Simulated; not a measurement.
# Charge state 0 of V_N-Pt_Al in AlN (P6_3mc), part 2 of 2

Wanted: the geometry of V_N-Pt_Al at charge 0 in AlN (P6_3mc), and the states that it brings. We take a cell of 72 host atoms with 1 site emptied and Pt put on another atom's site.

Plane-wave PAW DFT, r2SCAN; relaxation and single points of a defect supercell.

So far: The starting structure; Relaxation, r2SCAN.

## (2) Relaxation, r2SCAN (continued)

Level of this step: plane-wave PAW DFT, r2SCAN; relaxation of all atoms of a defect supercell; PAW set soft_1.

Step by step:

| step | energy less that of the first step (eV) | largest force component (eV/Å) |
| --- | --- | --- |
| 1 | 0.0000 | 4.8988 |
| 2 | -2.7464 | 2.0257 |
| 3 | -3.9304 | 1.6505 |
| 4 | -4.3665 | 0.7123 |
| 5 | -4.5670 | 0.8917 |
| 6 | -4.5443 | 0.7279 |
| 7 | -4.6495 | 0.5023 |
| 8 | -4.6702 | 0.1253 |
| 9 | -4.6717 | 0.0262 |
| 10 | -4.6719 | 0.0072 |

Relaxation step 6 was tried and not accepted.

The atoms that moved most (Å, from the sites as typed, ahead of the random displacement, the mean shift of all atoms taken out):

| atom | dx | dy | dz | length |
| --- | --- | --- | --- | --- |
| Pt57 | -0.472 | -0.297 | -0.327 | 0.646 |
| N66 | 0.026 | 0.179 | -0.010 | 0.181 |
| N58 | 0.157 | -0.049 | 0.000 | 0.164 |
| N59 | -0.011 | -0.009 | 0.156 | 0.157 |
| Al26 | 0.127 | 0.051 | 0.039 | 0.142 |
| Al34 | 0.108 | 0.084 | 0.038 | 0.142 |
| N63 | -0.090 | -0.064 | -0.076 | 0.134 |
| Al33 | -0.055 | -0.026 | -0.105 | 0.121 |

The largest force component ends at 0.0072 eV/Å, within the tolerance of 0.02 eV/Å. The energy fell by 4.67 eV, counted from the randomly displaced start.

Neighbours of the ideal centre at the end:

| atom | distance (Å) |
| --- | --- |
| Pt57 | 0.344 |
| N63 | 2.262 |
| Al34 | 2.307 |
| Al26 | 2.308 |
| Al33 | 2.488 |
| N58 | 2.555 |
| N66 | 2.569 |
| N59 | 2.771 |

## (3) Single point

Defect states can disperse in a cell of this size, so the energy is taken again at a 2×2×2 shifted mesh, on the relaxed structure. This run also reports how far each state near the gap is spread.

The sampling is now a 2×2×2 shifted mesh.

File q0.point/input.yaml:

```yaml
crystal:
  checkpoint: "../q0.relax.run"
  host: checkpoint
basis:
  ecutwfc: 500
  xc_grid: 2
hamiltonian:
  xc: r2scan
  pseudopotentials: { kind: paw, paw: { folder: soft_1 } }
kpoints:
  mp_grid: { grid: [2, 2, 2], shift: [0.5, 0.5, 0.5] }
scf:
  occupations: { method: fermi_dirac, width: 0.01 }
  max_iter: 60
output:
  forces: true
  eigenvalues: true
  charged_corrections:
    epsilon: [4.49, 4.49, 4.72]
    static_epsilon: [8.15, 8.15, 9.65]
    defect_position: [0.666667, 0.5, 0.47]
  eigenstates: { localisation: true }
  populations: true
  band_densities: [{ bands: [v1, v1] }, { bands: [c1, c1] }]
  write_density: true
  write_potential: true
  volumetric_format: npy
checkpoint:
  read: "../q0.relax.run"
  write: "../q0.point.run"
  compress: false
  write_wavefunctions: false
  write_every: 100000
```

Run with:

```sh
> dft run input.yaml --threads 4 --pin off --max-ram 15073MiB --backend cpu --events-out ev --progress --plain --runs-dir out
```

Numbers of over 12 decimals in the logs are rounded to 6 here.

The program printed:

```text
[...]
crystal.checkpoint: the structure is that of <dir>, a `relax` run, at its step 10: its result, under r2scan at a charge of 0 e; 71 atoms read, 0 with a starting moment; crystal.structure_sha256 for this input is
[...]
Crystal: 71 atoms, lattice volume = 748.907 Å³
Basis set: ecut = 500 eV, 18913 PW (Γ), exchange–correlation on 144×144×150 points (8 copies of the dense FFT grid, shifted against one another)
Bands: 220, of which v1, the nominal top of the filled ones, is band 149 counted from 1 (148 counted from 0)
Symmetry: 1 space group operations
[...]
k-points: 4 of 8 (time reversal used)
[...]
Stability of the state it starts from, as read at its close in the unpolarized treatment: not read negative (Ritz values of 1 − χ₀K, real part plus size of imaginary part, from 1.2 to 1.8, by its mixing steps under no symmetry)
[...]
SCF iter   8: F=-45029.625964 eV  HF=-45029.625964 eV  |F-HF|=5.09e-11  |Δ(HF+E_count)|=   4.79e-8  Δρ=1.89e-6  dr2=2.47e-8  dr2_τ=3.45e-9  ethr=3.36e-11  ⟨swp⟩=13.2  Hψ=5731  notcnv=0
SCF 1 converged in 8 iterations: F = -45029.625964 eV  dr2 = 2.47e-8
[...]
SCF converged after 8 iterations
Free energy (F): -45029.625964 eV
[...]
Internal energy: -45029.625964 eV  (E = F + TS)
E sigma→0 (E₀):  -45029.625964 eV
Fermi energy:    8.483866 eV
[...]
--- Forces (eV/Å), atoms counted from 1 ---
  atom   1  Al     0.02852397    -0.01117114    -0.05735858
  atom   2  Al    -0.05180401     0.04187127    -0.01528887
  [... 23 atoms left out ...]
  atom  26  Al     0.01328257    -0.02396353     0.01035626
  [... 6 atoms left out ...]
  atom  33  Al     0.00504039    -0.05014017     0.00319134
  atom  34  Al    -0.01057835    -0.02097793    -0.03737382
  [... 1 atom left out ...]
  atom  36  Al     0.01067261    -0.01863540    -0.02001734
  [... 20 atoms left out ...]
  atom  57  Pt    -0.01801175     0.13213726    -0.02784131
  atom  58  N      0.04880282    -0.05384726     0.02114941
  atom  59  N     -0.03637429     0.02526170     0.04937778
  [... 3 atoms left out ...]
  atom  63  N     -0.03548834     0.04841495    -0.01161772
  atom  64  Al     0.02679495    -0.01856378    -0.10369029
  [... 1 atom left out ...]
  atom  66  N      0.11095637    -0.05431360     0.08310967
  [... 5 atoms left out ...]
  max |Σ_I F_I| component: 3.57e-2 eV/Å
--- Band table (eV) ---
[...]
[... further k-points left out ...]
--- Löwdin populations: 71 sites ---
  site symbol       q [e]
     0     Al      1.8677
     1     Al      1.8674
  [... 23 atoms left out ...]
    25     Al      2.1426
  [... 6 atoms left out ...]
    32     Al      2.0369
    33     Al      2.1514
  [... 1 atom left out ...]
    35     Al      1.8916
  [... 20 atoms left out ...]
    56     Pt     17.2779
    57      N      6.0639
    58      N      5.9791
  [... 3 atoms left out ...]
    62      N      5.8770
    63     Al      1.8892
  [... 1 atom left out ...]
    65      N      6.0797
  [... 5 atoms left out ...]
  spilling = 0.008366 (of n_electrons = 298.000000)
--- Band densities, each state counted as filled ---
  window                                       electrons  max residual (eV)  cut levels
  bands: [v1, v1]                               2.000000             2.1e-9           0
  bands: [c1, c1]                               2.000000             1.5e-4           0
```

Run time: 76 s. Hardware: 4 threads of Arm Neoverse V2, shared host; peak memory 4 GiB; 4.8 min of CPU time.

The column dr2 measures how far the density is from self-consistency, as an energy; F and HF (Harris–Foulkes) agree once it is small.

Under r2SCAN at a 2×2×2 shifted mesh the largest force component on this structure is 0.13 eV/Å, so it isn't at rest in these settings.

States next to the filling edge at the first k-point, on the run's own zero (eigenstates.tsv). The participation number counts the atoms that a state is spread over, of 71; bands count from 0.

| spin | band | energy (eV) | occupation | participation | largest share on | share |
| --- | --- | --- | --- | --- | --- | --- |
| both | 143 | 6.750 | 2.00 | 34.6 | N66 | 0.06 |
| both | 144 | 6.853 | 2.00 | 26.0 | N66 | 0.11 |
| both | 145 | 6.965 | 2.00 | 12.8 | Pt57 | 0.21 |
| both | 146 | 6.997 | 2.00 | 10.4 | Pt57 | 0.25 |
| both | 147 | 7.986 | 2.00 | 6.5 | Pt57 | 0.29 |
| both | 148 | 8.167 | 2.00 | 5.8 | Pt57 | 0.28 |
| both | 149 | 8.805 | 0.00 | 5.2 | Pt57 | 0.38 |
| both | 150 | 12.480 | 0.00 | 17.9 | Pt57 | 0.14 |
| both | 151 | 12.526 | 0.00 | 19.3 | Al33 | 0.14 |
| both | 152 | 12.908 | 0.00 | 21.0 | Pt57 | 0.15 |
| both | 153 | 13.069 | 0.00 | 62.2 | Al61 | 0.03 |

Under r2SCAN at the first k-point of a 2×2×2 shifted mesh, the highest filled state is spread over 6 of 71 atoms, and the lowest empty one, 0.64 eV above it, is spread over 5 of 71 atoms.

Löwdin populations of the atoms near the centre, and their excess over far atoms of the same element, which can also hold differences between inequivalent host sites (the log counts sites from 0):

| atom | distance from the centre (Å) | electrons | excess |
| --- | --- | --- | --- |
| Pt57 | 0.34 | 17.278 | - |
| N63 | 2.26 | 5.877 | -0.190 |
| Al34 | 2.31 | 2.151 | 0.286 |
| Al26 | 2.31 | 2.143 | 0.277 |
| Al33 | 2.49 | 2.037 | 0.172 |
| N58 | 2.55 | 6.064 | -0.003 |
| N66 | 2.57 | 6.080 | 0.012 |
| N59 | 2.77 | 5.979 | -0.088 |

Smooth density of the highest filled band in the ab plane at fractional z = 0.470, through the centre, with atoms of Al and N and Pt within 0.45 Å of it.

Ten steps, logarithmic in the rise over the least value, from '0' (0.00 Å⁻³) to '9' (0.37 Å⁻³), each cell a mean:
```
32101000000122210000111223
53100000000011110000002455
53100000000001221000013576
31000011000023431100024676
20000111000123433100136764
20001110000012453101369974
10001100000003431012468853
00000000000012212333245431
00000000000000134556622210
11000000000001456779832122
21000000000013567889742344
22100110110124567888834774
43102322211123336888547864
42002312100122358975357765
31001101000123578764355665
10000000000135676542234543
00000000000134554311123321
00000000110012321000012211
00000012221000122110002222
00000024321012454200023441
00001223210124653000124431
00013530000012321000012442
00013420000014531000014431
11012210000124421000123211
```
Columns run along a (9.3 Å), rows up along b (9.3 Å). Atoms in or near the plane, at fractional coordinates: Al at (0.12, 0.23), N at (0.24, 0.12), Al at (0.12, 0.56), N at (0.24, 0.45), Al at (0.12, 0.89), N at (0.23, 0.78), Al at (0.46, 0.23), N at (0.56, 0.11), Al at (0.46, 0.57), Al at (0.45, 0.89), N at (0.56, 0.78), Al at (0.78, 0.22), N at (0.90, 0.11), Pt at (0.71, 0.52) and more.

Smooth density of the lowest empty band in the ab plane at fractional z = 0.470, through the centre, with atoms of Al and N and Pt within 0.45 Å of it.

Ten steps, logarithmic in the rise over the least value, from '0' (0.00 Å⁻³) to '9' (0.29 Å⁻³), each cell a mean:
```
00000000000000000000000000
10000000000000000000000011
00000000000000000000000121
00000000000000100000000121
10000000000000100000013552
10000000000000010000036752
00000000000000000000134421
00000000000000000000011100
00000000000000000134542000
10000000000000002567874001
10000000000000016888973122
00000000100010048999852553
00001112100110159987525762
10001111000110047764136632
10000000000111023310133222
00000000001111000000000111
00000000000111000000000100
00000000000000000000000000
00000000000000000000000000
00000011100000010000001210
00000011100000110000001210
00000100000000100000000210
00001100000001100000001210
00000000000000000000001000
```
Columns run along a (9.3 Å), rows up along b (9.3 Å). Atoms in or near the plane, at fractional coordinates: Al at (0.12, 0.23), N at (0.24, 0.12), Al at (0.12, 0.56), N at (0.24, 0.45), Al at (0.12, 0.89), N at (0.23, 0.78), Al at (0.46, 0.23), N at (0.56, 0.11), Al at (0.46, 0.57), Al at (0.45, 0.89), N at (0.56, 0.78), Al at (0.78, 0.22), N at (0.90, 0.11), Pt at (0.71, 0.52) and more.

Valence density in the ab plane at fractional z = 0.470, through the centre, with atoms of Al and N and Pt within 0.45 Å of it. It is the smooth field of the valence electrons, not physical close to the nuclei.

Values in units of 1e0 e/Å³, 13 rows by 16 columns, each cell a mean:
```
0.2 0.2 0.2 0.2 0.2 0.1 0.2 0.2 0.2 0.2 0.2 0.2 0.2 0.2 0.2 0.2
0.5 0.1 0.2 0.6 0.9 0.5 0.2 0.1 0.5 0.9 0.7 0.3 0.1 0.4 1.1 1.2
0.4 0.2 0.8 2.5 2.2 0.6 0.2 0.5 2.0 2.6 1.0 0.2 0.3 1.3 2.8 1.7
0.1 0.2 1.1 1.8 0.8 0.2 0.2 0.7 1.6 1.1 0.3 0.1 0.3 0.9 1.0 0.3
0.1 0.2 0.4 0.3 0.2 0.1 0.2 0.3 0.4 0.2 0.3 0.7 1.0 0.5 0.2 0.1
0.3 0.1 0.1 0.3 0.5 0.4 0.2 0.1 0.2 0.4 2.1 7.0 5.6 0.8 0.3 0.3
0.6 0.2 0.5 1.7 2.2 0.9 0.2 0.2 0.3 0.9 5.6 8.7 3.3 0.7 1.6 1.7
0.3 0.2 0.9 2.4 1.5 0.3 0.1 0.2 0.3 0.7 1.9 1.5 0.5 1.4 2.7 1.2
0.1 0.2 0.5 0.6 0.2 0.1 0.1 0.2 0.3 0.3 0.3 0.2 0.3 0.8 0.7 0.2
0.2 0.1 0.1 0.2 0.3 0.3 0.2 0.1 0.2 0.3 0.2 0.2 0.1 0.2 0.3 0.3
0.5 0.1 0.3 1.2 1.7 0.9 0.2 0.2 0.7 1.4 0.9 0.3 0.1 0.5 1.4 1.3
0.3 0.2 0.8 2.6 2.1 0.5 0.2 0.6 2.2 2.5 0.8 0.2 0.3 1.6 2.8 1.3
0.1 0.2 0.7 1.0 0.4 0.1 0.2 0.6 1.3 0.7 0.2 0.1 0.4 1.0 0.9 0.3
```
Columns run along a (9.3 Å), rows up along b (9.3 Å). Atoms in or near the plane, at fractional coordinates: Al at (0.12, 0.23), N at (0.24, 0.12), Al at (0.12, 0.56), N at (0.24, 0.45), Al at (0.12, 0.89), N at (0.23, 0.78), Al at (0.46, 0.23), N at (0.56, 0.11), Al at (0.46, 0.57), Al at (0.45, 0.89), N at (0.56, 0.78), Al at (0.78, 0.22), N at (0.90, 0.11), Pt at (0.71, 0.52) and more.

## (4) Summary of results

| Quantity | Value |
| --- | --- |
| charge | 0 |
| total moment | none, the run has no spin polarisation |
| energy over the lowest state of this charge, uncorrected | 0.06 eV |
| energy gained in the first finished relaxation of this state as set up | 4.67 eV, from the randomly displaced start |
| largest displacement from the ideal sites | 0.65 Å |
| atoms nearest to the centre | Pt 0.34, N 2.26, Al 2.31, Al 2.31, Al 2.49, N 2.55, N 2.57 Å |
| highest filled state at the first k-point | spread over 6 of 71 atoms |
| lowest empty state at the first k-point | 0.64 eV above it, spread over 5 of 71 atoms |

In words: At charge 0 the cell relaxes by 4.67 eV from its start (a figure that depends in part on that start) in its first finished relaxation; after the last one (r2SCAN) atoms stand up to 0.65 Å from the ideal sites; at the first k-point the highest filled state is spread over 6 of 71 atoms and the lowest empty one lies 0.64 eV above it. place-levels (r2SCAN) holds charge 0 at 2 μB (lowest) and 0 μB (0.06 eV over the lowest), and puts (+1/0) at 0.77 eV and (0/−1) at 1.43 eV above the valence top, with a gap of 4.88 eV. Another run of this charge, with another spin or start, lies 0.06 eV lower under r2SCAN at a 2×2×2 shifted mesh, a margin that sampling or further relaxation can turn. The energy fell by 4.672 eV from the randomly displaced start; against the sites as typed, Pt57 ends farthest off, by 0.65 Å, once the mean shift is taken out. Keep in mind: r2SCAN makes the gap too small and tends to spread out bound carriers; spin–orbit coupling, which can matter with heavy atoms, is left out; force components of up to 0.13 eV/Å remain in a run at the final settings.

[Logs are printed without paths, hosts, clocks, repeated set-up lines and the standing remarks that a program may print on its own settings, such as how far it seeks lower states.]

[Hosts, paths, dates, database ids (printed as entryN), source tags and the programs' standing remarks are cut or masked in the printed files.]

[A defect's name tells the site on which it was built; relaxed atoms can leave that site.]

[For some hosts the program warned that the k-mesh of the response run may be too coarse for force constants and the static dielectric constant; such warnings are not shown here.]
